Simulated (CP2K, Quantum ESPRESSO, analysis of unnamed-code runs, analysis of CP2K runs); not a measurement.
# K_Li in LiF (Fm-3m): levels and formation energies (CP2K)

Question: at which Fermi levels does K_Li in LiF (Fm-3m) change its charge? Model: a cell of 64 host atoms with 1 Li taken out and 1 K put in.

Program: CP2K 2026.2. Level of theory: CP2K Gaussian and plane waves DFT, PBEsol, SR-DZVP basis, GTH potentials; charged supercells in a uniform background, point-charge correction with alignment at far sites; energies and band edges count from a defect-free reference that was run again at each level. Results are calculated unless marked as measured.

### 1. The structure

The cell holds 64 atoms: 31 Li, 32 F and 1 K. Cell: a = 8.167 Å, b = 8.167 Å, c = 8.167 Å, α = 90.0°, β = 90.0°, γ = 90.0°. It derives from LiF (space group Fm-3m). Nearest the centre at fractional (0.498, 0.498, 0.499): K57 at 0.00 Å, F46 at 2.01 Å, F63 at 2.02 Å, F61 at 2.02 Å, F53 at 2.02 Å, F31 at 2.02 Å, F62 at 2.02 Å, Li58 at 2.85 Å.

The host's dielectric constants go in as inputs: 2.08 for the electrons alone, 9.41 with the ions, from a response run on this crystal (DFPT, PBEsol, Quantum ESPRESSO) at that run's own cell.

The cell's shortest repeat is 8.2 Å.

The lattice is that of the generated start and is not relaxed at this level, so the cell is under some stress. The defect cells started from host positions that belonged to a slightly different cell and were relaxed from there (far atoms can keep part of that offset, which is not corrected); the defect-free reference was therefore run again, with its atoms relaxed in this cell from the symmetric sites after random displacements of about 0.02 Å, and all energies, band edges, site potentials and the largest displacements by state count from it. The distances above are those of the first positions.

### 2. Band edges

Levels are counted from the valence top, which comes from the defect-free supercell, zone centre alone; the energy of the host comes from the defect-free supercell at the defects' own k-points, so that the host's part of the sampling error cancels.

The reference run again (same program, basis, grids and k-point as the defect cells; input and log not shown here) gives a total energy of -27618.511 eV, 0.357 eV below the mismatched cell, a highest filled level at -0.681 eV and a lowest empty one at 7.820 eV on its own zero.

The gap at this level is 8.50 eV.

Test of the sampling: at the zone centre alone the host's energy lies 3 meV an atom above its value on a dense mesh of the primitive cell, both taken in plane waves, close enough for the relaxations.

### 3. Relaxing each charge state

Each state starts from the atoms near the defect displaced at random, so that no symmetry of the ideal site is imposed. An odd electron count needs spin polarisation, and the total moment is held fixed to keep the state apart from its neighbours in spin. Charge −1 is shown in full.

Contents of defect.inp:

```
&GLOBAL
  PROJECT defect
  RUN_TYPE GEO_OPT
  PRINT_LEVEL LOW
&END GLOBAL
&FORCE_EVAL
  METHOD QS
  &DFT
    BASIS_SET_FILE_NAME BASIS_MOLOPT
    POTENTIAL_FILE_NAME GTH_POTENTIALS
    UKS T
    MULTIPLICITY 2
    CHARGE -1
    &MGRID
      CUTOFF 500
      REL_CUTOFF 45
      NGRIDS 5
    &END MGRID
    &QS
      METHOD GPW
      EPS_DEFAULT 1.0E-10
      EXTRAPOLATION USE_PREV_P
    &END QS
    &SCF
      SCF_GUESS ATOMIC
      EPS_SCF 1.0E-5
      MAX_SCF 150
      ADDED_MOS 16 16
      CHOLESKY OFF
      EPS_EIGVAL 1.0E-7
      &DIAGONALIZATION ON
        ALGORITHM STANDARD
      &END DIAGONALIZATION
      &MIXING ON
        METHOD BROYDEN_MIXING
        ALPHA 0.2
        BETA 1.5
        NBUFFER 8
      &END MIXING
      &SMEAR ON
        METHOD FERMI_DIRAC
        ELECTRONIC_TEMPERATURE [K] 116.045
        FIXED_MAGNETIC_MOMENT 1
      &END SMEAR
    &END SCF
    &XC
      &XC_FUNCTIONAL
        &GGA_X_PBE_SOL
        &END GGA_X_PBE_SOL
        &GGA_C_PBE_SOL
        &END GGA_C_PBE_SOL
      &END XC_FUNCTIONAL
    &END XC
    &PRINT
      &KPOINTS ON
      &END KPOINTS
      &MULLIKEN ON
        &EACH
          QS_SCF 0
          GEO_OPT 0
          CELL_OPT 0
          MD 0
        &END EACH
        ADD_LAST NUMERIC
      &END MULLIKEN
      &MO ON
        ENERGIES T
        OCCUPATION_NUMBERS T
        &EACH
          QS_SCF 0
          GEO_OPT 0
          CELL_OPT 0
          MD 0
        &END EACH
        ADD_LAST NUMERIC
      &END MO
      &E_DENSITY_CUBE ON
        STRIDE 2 2 2
        &EACH
          QS_SCF 0
          GEO_OPT 0
          CELL_OPT 0
          MD 0
        &END EACH
        ADD_LAST NUMERIC
      &END E_DENSITY_CUBE
      &V_HARTREE_CUBE ON
        STRIDE 2 2 2
        &EACH
          QS_SCF 0
          GEO_OPT 0
          CELL_OPT 0
          MD 0
        &END EACH
        ADD_LAST NUMERIC
      &END V_HARTREE_CUBE
    &END PRINT
  &END DFT
  &SUBSYS
    &CELL
      A 8.1668544000 0.0000000000 0.0000000000
      B 0.0000000000 8.1668544000 0.0000000000
      C 0.0000000000 0.0000000000 8.1668544000
      PERIODIC XYZ
    &END CELL
    &COORD
      Li  0.0385457281 0.0376028531 0.0384184000
      Li  0.0402997281 2.0537058531 2.0546884000
      Li  2.0544267281 0.0387648531 2.0550274000
      Li  2.0551257281 2.0529908531 0.0386724000
      F   0.0379537281 0.0391098531 2.0545574000
      F   0.0379587281 2.0552528531 0.0385174000
      F   2.0541057281 0.0396088531 0.0383784000
      F   2.0745568905 2.0224907218 2.0227945990
      Li  0.0400837281 0.0386168531 4.0710524000
      Li  0.0395397281 2.0543608531 6.0867804000
      Li  2.0554257281 0.0385088531 6.0864784000
      Li  2.1020912257 2.0634686684 4.0584258147
      F   0.0380157281 0.0391998531 6.0866144000
      F   0.0380267281 2.0552488531 4.0705134000
      F   2.0539067281 0.0392198531 4.0704044000
      F   2.0571535228 2.0451485560 6.1354560840
      Li  0.0388637281 4.0688348531 0.0382994000
      Li  0.0384417281 6.0858048531 2.0554484000
      Li  2.0117685893 4.0841021350 2.0758753221
      Li  2.0551407281 6.0851048531 0.0383224000
      F   0.0379387281 4.0711458531 2.0545224000
      F   0.0379167281 6.0872778531 0.0384344000
      F   2.0539787281 4.0710788531 0.0384344000
      F   2.0560278091 6.0699138462 2.1013702812
      Li  0.0481178680 4.1131305914 4.0456272877
      Li  0.0388167281 6.0860198531 6.0858334000
      Li  2.0471308508 4.0817160448 6.0381748520
      Li  2.0293260627 6.0595832542 4.1044782220
      F   0.0379127281 4.0711098531 6.0866024000
      F   0.0380097281 6.0872218531 4.0705344000
      F   2.0166747615 4.0875250782 4.0995881308
      F   2.0449137897 6.0388705266 6.0953388373
      Li  4.0713957281 0.0380348531 0.0380434000
      Li  4.0235711609 2.0560526557 2.0357704676
      Li  6.0868087281 0.0383808531 2.0543214000
      Li  6.0875597281 2.0539128531 0.0382514000
      F   4.0700707281 0.0391018531 2.0546074000
      F   4.0700477281 2.0552018531 0.0383374000
      F   6.0860877281 0.0391208531 0.0384804000
      F   6.0464441160 2.0626071276 2.0842336533
      Li  4.0917276846 0.0365032136 4.1168149081
      Li  4.0834007260 2.0173195288 6.0558211073
      Li  6.0873107281 0.0387818531 6.0867204000
      Li  6.1237575483 2.0550309756 4.1053567648
      F   4.0699447281 0.0391358531 6.0865754000
      F   4.1097175881 2.0503515152 4.1006883060
      F   6.0864977281 0.0391288531 4.0705974000
      F   6.1311833849 2.0340563504 6.0822541469
      Li  4.0897713258 4.1005543147 0.0727381574
      Li  4.0353199718 6.0683747423 2.0854094725
      Li  6.0528812809 4.0832958069 2.0212239300
      Li  6.0875327281 6.0855148531 0.0388124000
      F   4.0257871564 4.0549232233 2.0377495043
      F   4.0700497281 6.0871518531 0.0384194000
      F   6.0860587281 4.0712208531 0.0384904000
      F   6.1024826821 6.0567070369 2.0185167614
      K   4.0685781253 4.0364703825 4.1083035997
      Li  4.0395072221 6.0580216260 6.0594834276
      Li  6.1102886014 4.0488982314 6.1252728626
      Li  6.0414201127 6.0779757111 4.0849998869
      F   4.1076431490 4.0580055806 6.1166593956
      F   4.0949128011 6.0593224828 4.1036501707
      F   6.1105579626 4.0898558456 4.0310878592
      F   6.0849241802 6.0761356766 6.1353518241
    &END COORD
    &KIND Li
      BASIS_SET DZVP-MOLOPT-SR-GTH-q3
      POTENTIAL GTH-PBE-q3
    &END KIND
    &KIND F
      BASIS_SET DZVP-MOLOPT-SR-GTH-q7
      POTENTIAL GTH-PBE-q7
    &END KIND
    &KIND K
      BASIS_SET DZVP-MOLOPT-SR-GTH-q9
      POTENTIAL GTH-PBE-q9
    &END KIND
    &PRINT
      &ATOMIC_COORDINATES ON
      &END ATOMIC_COORDINATES
      &CELL ON
      &END CELL
    &END PRINT
  &END SUBSYS
  &PRINT
    &FORCES ON
    &END FORCES
  &END PRINT
&END FORCE_EVAL
&MOTION
  &GEO_OPT
    OPTIMIZER BFGS
    MAX_ITER 80
    MAX_FORCE [eV*angstrom^-1] 0.04
    RMS_FORCE [eV*angstrom^-1] 0.04
    MAX_DR 5.0E-2
    RMS_DR 3.0E-2
  &END GEO_OPT
  &PRINT
    &TRAJECTORY ON
    &END TRAJECTORY
    &CELL ON
    &END CELL
    &FORCES ON
    &END FORCES
    &RESTART OFF
    &END RESTART
    &RESTART_HISTORY OFF
    &END RESTART_HISTORY
  &END PRINT
&END MOTION
```

Started as:

```sh
OMP_NUM_THREADS=1 cp2k.psmp -i defect.inp -o defect.out
```

Numbers of over 12 decimals in the logs are rounded to 6 here.

What it wrote:

```text
CP2K| version string:                                       CP2K version 2026.2
 CP2K| Input file name                                                defect.inp

[...]
GLOBAL| Basis set file name                                        BASIS_MOLOPT
 GLOBAL| Potential file name                                      GTH_POTENTIALS
[...]
GLOBAL| Project name                                                     defect
 GLOBAL| Run type                                                        GEO_OPT
[...]
GLOBAL| Total number of message passing processes                             1
 GLOBAL| Number of threads for this process                                    1
[...]
CELL| Volume [angstrom^3]:                                           544.708859
 CELL| Vector a [angstrom]:       8.167     0.000     0.000   |a| =     8.166854
 CELL| Vector b [angstrom]:       0.000     8.167     0.000   |b| =     8.166854
 CELL| Vector c [angstrom]:       0.000     0.000     8.167   |c| =     8.166854
 CELL| Angle (b,c), alpha [degree]:                                    90.000000
 CELL| Angle (a,c), beta  [degree]:                                    90.000000
 CELL| Angle (a,b), gamma [degree]:                                    90.000000
 CELL| Numerically orthorhombic:                                             YES
 CELL| Periodicity                                                           XYZ

[...]
TOTAL NUMBERS AND MAXIMUM NUMBERS

  Total number of            - Atomic kinds:                                   3
                             - Atoms:                                         64
[...]
MO| Sum:                                                             164.000000
 MO| E(Fermi):            0.360262 a.u.          9.803224 eV
 MO| Band gap:            0.076122 a.u.          2.071377 eV

 MO| BETA EIGENVALUES AND OCCUPATION NUMBERS
 MO|
 MO|  Index      Eigenvalue [a.u.]        Eigenvalue [eV]             Occupation
 [... lower levels ...]
[...]
MO|    178               0.417531              11.361594               0.000000
 MO|    179               0.423000              11.510419               0.000000
 MO| Sum:                                                             163.000000
 MO| E(Fermi):            0.288094 a.u.          7.839431 eV
 MO| Band gap:            0.314503 a.u.          8.558053 eV

  Integrated spin density:                                          0.9999999998
  Integrated absolute spin density:                                 1.0180952927

 The sum of alpha and beta density is written in Cube    file format to the file:

 defect-ELECTRON_DENSITY-1_34.cube

 The spin density is written in Cube    file format to the file:

 defect-SPIN_DENSITY-1_34.cube

 !-----------------------------------------------------------------------------!
                     Mulliken Population Analysis

 #  Atom  Element  Kind  Atomic population (alpha,beta) Net charge  Spin moment
       1     Li       1         1.305364     1.164786     0.529850     0.140578
       2     Li       1         1.206138     1.159878     0.633983     0.046260
       3     Li       1         1.205500     1.159893     0.634607     0.045608
[...]
63     F        2         3.809988     3.826921    -0.636909    -0.016933
      64     F        2         3.822153     3.838158    -0.660311    -0.016005
 # Total charge and spin      164.000000   163.000000    -1.000000     1.000000

 !-----------------------------------------------------------------------------!

 ENERGY| Total FORCE_EVAL ( QS ) energy [hartree]          -1035.347789
[key lines of the parts left out:]
Fermi energy:                                                 0.324178
Total energy (extrapolated to T->0):                      -1035.347789
```

Elapsed: 4.9 h, on 1 thread of Arm Neoverse V1, shared host; peak memory 2.1 GiB.

The trajectory file begins after the first move, so step 0 below is not the start; the moves count from the displaced start. The last entry is the final structure solved once more.

The steps of the relaxation (22 of 35):

| step | energy less that of the first step (eV) |
| --- | --- |
| 0 | 0.0000 |
| 2 | -0.7779 |
| 3 | -0.8690 |
| 5 | -0.9211 |
| 6 | -0.8428 |
| 8 | -0.6990 |
| 10 | -0.8034 |
| 11 | -0.9362 |
| 13 | -0.9501 |
| 15 | -0.9523 |
| 16 | 0.1987 |
| 18 | -0.8853 |
| 19 | -0.9650 |
| 21 | -0.9392 |
| 23 | -0.9012 |
| 24 | -0.6402 |
| 26 | -0.0848 |
| 28 | -0.9041 |
| 29 | -0.9627 |
| 31 | -0.9858 |
| 32 | -0.9889 |
| 34 | -0.9805 |

The atoms that moved most (Å, the mean shift of all atoms taken out):

| atom | dx | dy | dz | length |
| --- | --- | --- | --- | --- |
| F62 | -0.012 | 0.334 | -0.014 | 0.334 |
| F63 | 0.284 | -0.008 | 0.058 | 0.290 |
| F61 | -0.023 | 0.024 | 0.283 | 0.285 |
| F46 | -0.027 | -0.281 | -0.011 | 0.282 |
| F53 | 0.056 | 0.026 | -0.260 | 0.268 |
| F31 | -0.246 | -0.006 | -0.010 | 0.247 |
| Li58 | 0.043 | 0.135 | 0.143 | 0.201 |
| Li60 | 0.155 | 0.108 | 0.003 | 0.188 |

Neighbours of K57 at the end:

| atom | distance (Å) |
| --- | --- |
| F63 | 2.310 |
| F53 | 2.311 |
| F61 | 2.311 |
| F46 | 2.311 |
| F62 | 2.312 |
| F31 | 2.314 |
| Li50 | 2.980 |
| Li60 | 2.981 |
| Li42 | 2.982 |
| Li59 | 2.982 |
| Li19 | 2.984 |
| Li34 | 2.985 |
| Li27 | 2.985 |
| Li28 | 2.985 |
| Li51 | 2.986 |
| Li44 | 2.986 |

Energies on the run's own zero. States near gap, by row:

| spin | k | band | energy (eV) | filled by count |
| --- | --- | --- | --- | --- |
| up | 0 | 160 | -0.5686 | 1 |
| up | 0 | 161 | -0.407 | 1 |
| up | 0 | 162 | -0.4068 | 1 |
| up | 0 | 163 | -0.4062 | 1 |
| up | 0 | 164 | 8.051 | 1 |
| up | 0 | 165 | 10.12 | 0 |
| up | 0 | 166 | 10.3 | 0 |
| up | 0 | 167 | 10.35 | 0 |
| up | 0 | 168 | 10.35 | 0 |
| down | 0 | 159 | -0.5624 | 1 |
| down | 0 | 160 | -0.5611 | 1 |
| down | 0 | 161 | -0.4005 | 1 |
| down | 0 | 162 | -0.4003 | 1 |
| down | 0 | 163 | -0.3998 | 1 |
| down | 0 | 164 | 8.158 | 0 |
| down | 0 | 165 | 10.21 | 0 |
| down | 0 | 166 | 10.42 | 0 |
| down | 0 | 167 | 10.45 | 0 |

The states that were run, at the zone centre alone, on 1 thread of Arm Neoverse V1, shared host:

| charge | moment (μB) | outcome | structures computed | largest displacement of a host atom from its site (Å) | lowest empty less highest filled level (eV) | time |
| --- | --- | --- | --- | --- | --- | --- |
| 0 | 0 | converged | 16 | 0.27 | 8.55 | 50 min |
| +1 | 1 | not converged | - | - | - | 63 min |
| −1 | 1 | converged | 35 | 0.27 | 0.11 | 4.9 h |

Against the host's sites the lattice moves most at charge −1 (0.27 Å); the smallest move among the states is 0.27 Å.

### 4. Corrections and levels

A charged cell interacts with its images and the background. The point-charge term, screened by the static dielectric constant, takes that out, and the potential far from the defect is aligned with the host's. Chemical potentials: F (F2 molecule), K (bcc) and Li (bcc), run alike.

By state, in eV; the first energy still holds the atoms taken out or put in:

| charge | moment (μB) | energy over the host, electrons at the valence top | point-charge term | potential shift at far sites | its spread | correction |
| --- | --- | --- | --- | --- | --- | --- |
| −1 | 1 | -554.057 | 0.266 | 0.305 | 0.062 | -0.039 |
| 0 | 0 | -562.862 | 0.000 | - | - | 0.000 |

Potentials at atomic sites for charge −1, some of the atoms; distances and the model charge refer to the site on which the defect was built:

| atom | distance from that site (Å) | potential less the host's (eV) | point-charge model (eV) |
| --- | --- | --- | --- |
| F46 | 2.298 | 0.074 | 0.169 |
| Li19 | 2.967 | 0.206 | 0.033 |
| Li28 | 2.985 | 0.204 | 0.030 |
| F48 | 3.512 | 0.219 | -0.035 |
| F32 | 3.544 | 0.228 | -0.038 |
| F14 | 4.578 | 0.158 | -0.068 |
| F29 | 4.589 | 0.179 | -0.069 |
| Li3 | 4.988 | 0.243 | -0.099 |
| Li35 | 4.998 | 0.242 | -0.100 |
| Li17 | 5.758 | 0.124 | -0.109 |
| F13 | 6.114 | 0.244 | -0.130 |

Over the charge states the far sites scatter by a standard deviation of up to 0.06 eV about the model once its mean shift is taken off, which is the uncertainty of the alignment.

Limit set by the element alone; other compounds of these elements are not counted. Chemical potentials from the elements' reference states: F 0.00 eV, Li -5.92 eV, K 0.00 eV. Formation energies (F-rich), with the Fermi level at the valence top and at the conduction bottom (gap 8.50 eV):

| charge | at valence top (eV) | at conduction bottom (eV) | correction included (eV) |
| --- | --- | --- | --- |
| 0 | -3.52 | -3.52 | 0.00 |
| −1 | 5.25 | -3.25 | -0.04 |

(Fermi level (eV), lowest formation energy (eV)): (0.00, -3.52), (0.77, -3.52), (1.54, -3.52), (2.32, -3.52), (3.09, -3.52), (3.86, -3.52), (4.64, -3.52), (5.41, -3.52), (6.18, -3.52), (6.96, -3.52), (7.73, -3.52), (8.50, -3.52)

Limit set by the element alone; other compounds of these elements are not counted. Chemical potentials from the elements' reference states: Li 0.00 eV, F -5.92 eV, K 0.00 eV. Formation energies (Li-rich), with the Fermi level at the valence top and at the conduction bottom (gap 8.50 eV):

| charge | at valence top (eV) | at conduction bottom (eV) | correction included (eV) |
| --- | --- | --- | --- |
| 0 | 2.41 | 2.41 | 0.00 |
| −1 | 11.17 | 2.67 | -0.04 |

Fermi level (eV), lowest formation energy (eV) and a bar from the least value:
```
     0.00       2.41 
     0.77       2.41 
     1.54       2.41 
     2.32       2.41 
     3.09       2.41 
     3.86       2.41 
     4.64       2.41 
     5.41       2.41 
     6.18       2.41 
     6.96       2.41 
     7.73       2.41 
     8.50       2.41
```

So at this level: (0/−1) at 8.77 eV (8.81 without the correction), in a gap of 8.50 eV. (0/−1) lies outside the gap, so the charge beyond is not the lowest at any Fermi level in the gap, within the error of the correction. At charge −1, 46 % of the majority spin lies within 4 Å of the centre, against 39 % for an even spread, which points to a carrier spread as in a band; the levels next to it are then no levels of a bound state. At the zone centre alone a defect band is sampled at one point, which in cells of this size can move these levels by tenths of an eV or more.

The charge transition levels (eV, zero at the valence-band top of the host):

|  | conduction bottom | valence top |
| --- | --- | --- |
| K_Li | 8.50 | 0.00 |

|  | level | energy (eV) |
| --- | --- | --- |
| K_Li | (0/−1) | 8.77 |

### 5. What came out

| Quantity | Value |
| --- | --- |
| gap of the host (CP2K, PBEsol) | 8.50 eV |

What this shows: At the level trusted most (CP2K, PBEsol, SR-DZVP, Γ) no transition falls inside the gap of 8.50 eV: charge 0 is lowest across it. Charge +1 was not obtained at that level, so the range of the outermost state is not bounded on that side. Of the charges placed (−1 and 0), 0 is the lowest from 0.02 eV above the valence top to 0.02 eV below the conduction bottom, a gap of 8.50 eV. (0/−1) reaches a band edge before or after the correction; the carrier may then sit in a band, where the point-charge correction doesn't apply and the value depends on how these k-points fill the band, which is not corrected here. Run too, but set aside: CP2K, HSE06, UZH-DZVP, ADMM, Γ (with potassium this set-up gives total energies about 60 eV a K atom above the first level, unlike all other elements run alike, and the cause was not found). CP2K warns that the screened exchange reaches further than half the cell and that total energies may suffer; neither this nor the small auxiliary basis was tested against a larger cell or plane waves, so the hybrid's gap and levels are rough. Not obtained: charge +1 with moment 1 μB (not converged). Only the charges −1 and 0 were placed; others may be stable too. Compounds of K with the host's elements are not counted; they lower the chemical potential of the dopant and raise these formation energies. What this leaves open: sampling at the zone centre alone can move energies of charged and open-shell states by tenths of an eV or more in cells of this size; the images are only 8.2 Å apart; PBEsol makes the gap too small and tends to spread out bound carriers; where a gas molecule sets a chemical potential or the host's formation energy, its binding is uncorrected.

[Logs are printed without paths, hosts, clocks, repeated set-up lines and the standing remarks that a program may print on its own settings, such as how far it seeks lower states.]

[Hosts, paths, dates, database ids (printed as entryN), source tags and the programs' standing remarks are cut or masked in the printed files.]

[For some hosts the program warned that the k-mesh of the response run may be too coarse for force constants and the static dielectric constant; such warnings are not shown here.]

[Charge tables in the logs are Mulliken or Hirshfeld populations, whose sizes and signs can differ; where basis functions stand at a vacancy, SIESTA counts their charge against the missing atom's valence.]

[In relaxation paths of CP2K, step 0 can be the structure after the first move, since the trajectory file begins there, and the last row can be the final structure solved once more.]

[This study's Quantum ESPRESSO runs used version 7.5.]
